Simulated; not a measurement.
## Tuning the hybrid under G0W0: Si3N4 (P6_3/m)

Aim: G0W0 for Si3N4 (P6_3/m) as the exact-exchange fraction of the start is raised.

Main program and level: unnamed code; G0W0 on a series of starts, plane waves, PAW.

Report form: the programs' logs are mostly left out.

In doubt: masses and optical values from hybrid runs of this build are listed as unsure, which bears on the screening that GW takes from such a start.

## 1. Set-up

It takes space group P6_3/m (No. 176, hexagonal). The conventional cell has a = 7.604 Å, b = 7.604 Å, c = 2.906 Å, α = 90.00°, β = 90.00°, γ = 120.00°. Nearest to Si lie 4 N at 1.73 to 1.74 Å. Nearest to N lie 3 Si at 1.74 Å. Nearest to N lie 3 Si at 1.73 Å. Farther neighbours and most contacts between anions are not listed.

Coordinates:

```cif
data_structure
_symmetry_space_group_name_H-M 'P 1'
_symmetry_Int_Tables_number 1
_cell_length_a 7.6044
_cell_length_b 7.6044
_cell_length_c 2.9063
_cell_angle_alpha 90.000
_cell_angle_beta 90.000
_cell_angle_gamma 120.000
_cell_volume 145.55
loop_
_atom_site_label
_atom_site_type_symbol
_atom_site_fract_x
_atom_site_fract_y
_atom_site_fract_z
_atom_site_occupancy
Si1 Si 0.76848 0.17456 0.25000 1
Si2 Si 0.59392 0.76848 0.75000 1
Si3 Si 0.82544 0.59392 0.25000 1
Si4 Si 0.23152 0.82544 0.75000 1
Si5 Si 0.40608 0.23152 0.25000 1
Si6 Si 0.17456 0.40608 0.75000 1
N7 N 0.03050 0.33024 0.25000 1
N8 N 0.70026 0.03050 0.75000 1
N9 N 0.66976 0.70026 0.25000 1
N10 N 0.96950 0.66976 0.75000 1
N11 N 0.29974 0.96950 0.25000 1
N12 N 0.33024 0.29974 0.75000 1
N13 N 0.66667 0.33333 0.25000 1
N14 N 0.33333 0.66667 0.75000 1
```

The cell and positions come from the Crystallography Open Database and are kept as given unless a step says otherwise.

## 2. Start PBE

G0W0 replaces the xc potential by the self-energy, built once from these orbitals. Only a window of levels is corrected, while the sums run over the empty bands that the input names. This step takes PAW set soft_1 files.

This step: G0W0 on PBE, plane waves, PAW; PAW set soft_1.

input.yaml reads:

```yaml
crystal:
  lattice:
    - [7.6044, 0.0, 0.0]
    - [-3.8022, 6.5856035805, 0.0]
    - [0.0, 0.0, 2.9063]
  atoms:
    - { symbol: Si, position: [0.768477, 0.174557, 0.25] }
    - { symbol: Si, position: [0.59392, 0.768477, 0.75] }
    - { symbol: Si, position: [0.825443, 0.59392, 0.25] }
    - { symbol: Si, position: [0.231523, 0.825443, 0.75] }
    - { symbol: Si, position: [0.40608, 0.231523, 0.25] }
    - { symbol: Si, position: [0.174557, 0.40608, 0.75] }
    - { symbol: "N", position: [0.0305, 0.33024, 0.25] }
    - { symbol: "N", position: [0.70026, 0.0305, 0.75] }
    - { symbol: "N", position: [0.66976, 0.70026, 0.25] }
    - { symbol: "N", position: [0.9695, 0.66976, 0.75] }
    - { symbol: "N", position: [0.29974, 0.9695, 0.25] }
    - { symbol: "N", position: [0.33024, 0.29974, 0.75] }
    - { symbol: "N", position: [0.6666666667, 0.3333333333, 0.25] }
    - { symbol: "N", position: [0.3333333333, 0.6666666667, 0.75] }
kpoints:
  mp_grid: { grid: [3, 3, 4] }
hamiltonian:
  xc: pbe
  pseudopotentials: { kind: paw, paw: { folder: soft_1 } }
scf:
  occupations: { method: fixed }
gw:
  n_empty_bands: 607
  ecut_chi: 150.0
  qp_bands: [v4, c4]
  qp_kpoints: band_edges
  screening: { model: contour_deformation }
```

Run with:

```sh
$ dft run input.yaml --threads 2 --pin off --max-ram 92160MiB --backend cuda --events-out ev --progress --plain --runs-dir out --devices 1 --max-vram 13GiB
```

Elapsed: 19 s, on 1 × NVIDIA H100 80GB HBM3 (shared by 6 runs) with 2 threads of AMD EPYC 7R13 (Zen 3), shared host; peak memory 1.8 GiB.

Numbers from this step:

```
bands summed                                 : 639
RPA ε∞ on this mesh (eigenvalues)            : 3.994, 3.994, 4.262
plane waves in the screening matrix          : 611
q-points in the mesh                         : 36
G0W0 gap on the mesh                         : 6.129 eV
k of the valence top                         : 0, 0, 0.25
k of the conduction bottom                   : 0, 0, 0
starting gap on the mesh                     : 4.394 eV
Z at the valence top                         : 0.7910
Z at the conduction bottom                   : 0.8334
least direct G0W0 gap on the computed points : 6.285 eV
```

The gap on the mesh goes from 4.39 eV to 6.13 eV, a correction of +1.73 eV. Between the two edge states, bare exchange in place of the xc potential would open the gap by 9.35 eV, and correlation takes back 7.61 eV.

## 3. Start PBE with 10 % exact exchange

The share of exact exchange in the start is moved, to follow start and result together. These starts are built on PBE, whatever the semilocal base run was.

This step: G0W0 on PBE with a share 0.1 of exact exchange, plane waves, PAW; PAW set soft_1.

input.yaml: that of step 2 with these lines changed.

```diff
@@ -23,3 +23,3 @@
 hamiltonian:
-  xc: pbe
+  xc: { exchange: pbe, correlation: pbe, exx: { coeff: 0.1 } }
   pseudopotentials: { kind: paw, paw: { folder: soft_1 } }
```

Run time: 71 s. Hardware: 1 × NVIDIA H100 80GB HBM3 (shared by 6 runs) with 2 threads; peak memory 2.2 GiB.

Numbers from this step:

```
bands summed                                 : 639
RPA ε∞ on this mesh (eigenvalues)            : 3.658, 3.658, 3.880
plane waves in the screening matrix          : 611
q-points in the mesh                         : 36
G0W0 gap on the mesh                         : 6.483 eV
k of the valence top                         : 0, 0, 0.25
k of the conduction bottom                   : 0, 0, 0
starting gap on the mesh                     : 5.273 eV
Z at the valence top                         : 0.8058
Z at the conduction bottom                   : 0.8455
least direct G0W0 gap on the computed points : 6.639 eV
```

Against the run with 3×3×4 mesh, 607 empty bands, screening to 150 eV, PAW set soft_1 files on PBE, the gap moves by +0.35 eV, while the start moved by +0.88 eV.

## 4. Start PBE with 15 % exact exchange

This step: G0W0 on PBE with a share 0.15 of exact exchange, plane waves, PAW; PAW set soft_1.

input.yaml: that of step 3 with these lines changed.

```diff
@@ -23,3 +23,3 @@
 hamiltonian:
-  xc: { exchange: pbe, correlation: pbe, exx: { coeff: 0.1 } }
+  xc: { exchange: pbe, correlation: pbe, exx: { coeff: 0.15 } }
   pseudopotentials: { kind: paw, paw: { folder: soft_1 } }
```

Run time: 72 s. Hardware: 1 × NVIDIA H100 80GB HBM3 (shared by 6 runs) with 2 threads; peak memory 2.2 GiB.

This step gave:

- bands summed: 639
- RPA ε∞ on this mesh (eigenvalues): 3.515, 3.515, 3.719
- plane waves in the screening matrix: 611
- G0W0 gap on the mesh: 6.651 eV
- k of the valence top: 0, 0, 0.25
- k of the conduction bottom: 0, 0, 0
- starting gap on the mesh: 5.717 eV
- least direct G0W0 gap on the computed points: 6.806 eV

Against the run with 3×3×4 mesh, 607 empty bands, screening to 150 eV, PAW set soft_1 files on PBE with 10 % exact exchange, the gap moves by +0.17 eV, while the start moved by +0.44 eV.

## 5. Start PBE with 30 % exact exchange

This step: G0W0 on PBE with a share 0.3 of exact exchange, plane waves, PAW; PAW set soft_1.

input.yaml: that of step 4 with these lines changed.

```diff
@@ -23,3 +23,3 @@
 hamiltonian:
-  xc: { exchange: pbe, correlation: pbe, exx: { coeff: 0.15 } }
+  xc: { exchange: pbe, correlation: pbe, exx: { coeff: 0.3 } }
   pseudopotentials: { kind: paw, paw: { folder: soft_1 } }
```

Run time: 76 s. Hardware: 1 × NVIDIA H100 80GB HBM3 (shared by 6 runs) with 2 threads; peak memory 2.2 GiB; 91 s of CPU time.

Numbers from this step:

| Property | Result |
| --- | --- |
| bands summed | 639 |
| RPA ε∞ on this mesh (eigenvalues) | 3.162, 3.162, 3.322 |
| plane waves in the screening matrix | 611 |
| G0W0 gap on the mesh | 7.121 eV |
| k of the valence top | 0, 0, 0.25 |
| k of the conduction bottom | 0, 0, 0 |
| starting gap on the mesh | 7.065 eV |
| least direct G0W0 gap on the computed points | 7.273 eV |

Against the run with 3×3×4 mesh, 607 empty bands, screening to 150 eV, PAW set soft_1 files on PBE with 15 % exact exchange, the gap moves by +0.47 eV, while the start moved by +1.35 eV.

## 6. Start PBE with 40 % exact exchange

This step: G0W0 on PBE with a share 0.4 of exact exchange, plane waves, PAW; PAW set soft_1.

input.yaml: that of step 5 with these lines changed.

```diff
@@ -23,3 +23,3 @@
 hamiltonian:
-  xc: { exchange: pbe, correlation: pbe, exx: { coeff: 0.3 } }
+  xc: { exchange: pbe, correlation: pbe, exx: { coeff: 0.4 } }
   pseudopotentials: { kind: paw, paw: { folder: soft_1 } }
```

It took 83 s on 1 × NVIDIA H100 80GB HBM3 (shared by 6 runs) with 2 threads; peak memory 2.2 GiB.

This step gave:

```yaml
bands_summed: 639
rpa_eps_infinity_on_this_mesh_eigenvalues: 2.975, 2.975, 3.112
plane_waves_in_the_screening_matrix: 611
g0w0_gap_on_the_mesh: 7.410 eV
k_of_the_valence_top: 0, 0, 0.25
k_of_the_conduction_bottom: 0, 0, 0
starting_gap_on_the_mesh: 7.976 eV
least_direct_g0w0_gap_on_the_computed_points: 7.559 eV
```

Against the run with 3×3×4 mesh, 607 empty bands, screening to 150 eV, PAW set soft_1 files on PBE with 30 % exact exchange, the gap moves by +0.29 eV, while the start moved by +0.91 eV.

## 7. Start PBE with 90 % exact exchange

This step: G0W0 on PBE with a share 0.9 of exact exchange, plane waves, PAW; PAW set soft_1.

input.yaml: that of step 6 with these lines changed.

```diff
@@ -23,3 +23,3 @@
 hamiltonian:
-  xc: { exchange: pbe, correlation: pbe, exx: { coeff: 0.4 } }
+  xc: { exchange: pbe, correlation: pbe, exx: { coeff: 0.9 } }
   pseudopotentials: { kind: paw, paw: { folder: soft_1 } }
```

The job ended after 87 s (1 × NVIDIA H100 80GB HBM3 (shared by 6 runs) with 2 threads; peak memory 2.2 GiB).

This step gave:

```yaml
bands_summed: 639
rpa_eps_infinity_on_this_mesh_eigenvalues: 2.363, 2.363, 2.438
plane_waves_in_the_screening_matrix: 611
g0w0_gap_on_the_mesh: 8.626 eV
k_of_the_valence_top: 0, 0, 0.25
k_of_the_conduction_bottom: 0, 0, 0
starting_gap_on_the_mesh: 12.64 eV
least_direct_g0w0_gap_on_the_computed_points: 8.759 eV
```

Against the run with 3×3×4 mesh, 607 empty bands, screening to 150 eV, PAW set soft_1 files on PBE with 40 % exact exchange, the gap moves by +1.22 eV, while the start moved by +4.67 eV.

## 8. Start Hartree-Fock

This step: G0W0 on Hartree-Fock, plane waves, PAW; PAW set soft_1.

input.yaml: that of step 7 with these lines changed.

```diff
@@ -23,3 +23,3 @@
 hamiltonian:
-  xc: { exchange: pbe, correlation: pbe, exx: { coeff: 0.9 } }
+  xc: hf
   pseudopotentials: { kind: paw, paw: { folder: soft_1 } }
```

Elapsed: 85 s, on 1 × NVIDIA H100 80GB HBM3 (shared by 6 runs) with 2 threads; peak memory 2.1 GiB.

Numbers from this step:

```yaml
bands_summed: 639
rpa_eps_infinity_on_this_mesh_eigenvalues: 2.242, 2.242, 2.303
plane_waves_in_the_screening_matrix: 611
g0w0_gap_on_the_mesh: 8.758 eV
k_of_the_valence_top: 0, 0, 0.25
k_of_the_conduction_bottom: 0, 0, 0
starting_gap_on_the_mesh: 13.70 eV
least_direct_g0w0_gap_on_the_computed_points: 8.902 eV
```

Against the run with 3×3×4 mesh, 607 empty bands, screening to 150 eV, PAW set soft_1 files on PBE with 90 % exact exchange, the gap moves by +0.13 eV, while the start moved by +1.06 eV.

## 9. The series

All with 3×3×4 mesh, 607 empty bands, screening to 150 eV, PAW set soft_1 files. The hybrids mix exact exchange into PBE; the row at zero is PBE, and that at one is Hartree-Fock, without correlation. Times are wall times on 1 × NVIDIA H100 80GB HBM3 (shared by 6 runs) with 2 threads of AMD EPYC 7R13 (Zen 3), shared host, good to a factor of about two.

```csv
exact-exchange fraction,starting gap (eV),G0W0 gap (eV),shift (eV),mean RPA ε∞,time
0,4.39,6.13,+1.73,4.08,19 s
0.1,5.27,6.48,+1.21,3.73,71 s
0.15,5.72,6.65,+0.93,3.58,72 s
0.3,7.07,7.12,+0.06,3.22,76 s
0.4,7.98,7.41,−0.57,3.02,83 s
0.9,12.64,8.63,−4.01,2.39,87 s
1,13.70,8.76,−4.94,2.26,85 s
```

How the two edges are built up, in eV (the quasiparticle level is the starting level plus Σx plus Σc less Vxc):

```csv
run,edge,start,Σx,Σc,Vxc,Z,QP
PBE,valence top,8.23,-21.89,3.09,-17.87,0.79,7.29
PBE,conduction bottom,12.62,-7.16,-4.52,-12.48,0.83,13.42
Hartree-Fock,valence top,4.11,-22.07,2.02,-22.05,0.89,6.12
Hartree-Fock,conduction bottom,18.03,-6.39,-3.20,-6.43,0.91,14.87
```

For a hybrid start, Vxc holds its share of exact exchange. Where G0W0 reorders the edges (Hartree-Fock), the two states listed lie further apart at the start than the starting gap.

## 10. Results

```yaml
pbe: start 4.39 eV, G0W0 6.13 eV
pbe_with_10_exact_exchange: start 5.27 eV, G0W0 6.48 eV
pbe_with_15_exact_exchange: start 5.72 eV, G0W0 6.65 eV
pbe_with_30_exact_exchange: start 7.07 eV, G0W0 7.12 eV
pbe_with_40_exact_exchange: start 7.98 eV, G0W0 7.41 eV
pbe_with_90_exact_exchange: start 12.64 eV, G0W0 8.63 eV
hartree_fock: start 13.70 eV, G0W0 8.76 eV
known_limits: not at the basis limit; coarse k mesh
```

In words: From 0 to 1 the starting gap changes by +9.31 eV and the G0W0 gap by +2.63 eV, while the mean ε∞ goes from 4.08 to 2.26. The correction changes sign near 0.31, where start and G0W0 agree at about 7.15 eV; one over ε∞ there is 0.31. Bands and cutoff are finite, so the gap is not at the basis limit. The miss can reach some tenths of an eV and take either sign; the mesh is an error of its own. The 3×3×4 mesh is coarse for this cell (its supercell is 12 Å along the shortest edge). The RPA ε∞ on it, from the PBE start, is 3.99 and 4.26; such meshes misread the long-range screening, most where the gap is narrow. The program warns that the mesh is coarse for exact exchange, which bears on the hybrid start's gap.

[Paths, hosts, dates, memory and timing lines, banners, echoed tables and standing remarks are left out of the program output.]

[Logs are printed without paths, hosts, clocks, repeated set-up lines and the standing remarks that a program may print on its own settings, such as how far it seeks lower states.]

[Runs of the session that timed out or met a known fault of the program may be left out.]

[Cells called generated may have been cut or substituted from an entry of the Crystallography Open Database or the Materials Project.]

[Hosts, paths, dates, database ids (printed as entryN), source tags and the programs' standing remarks are cut or masked in the printed files.]
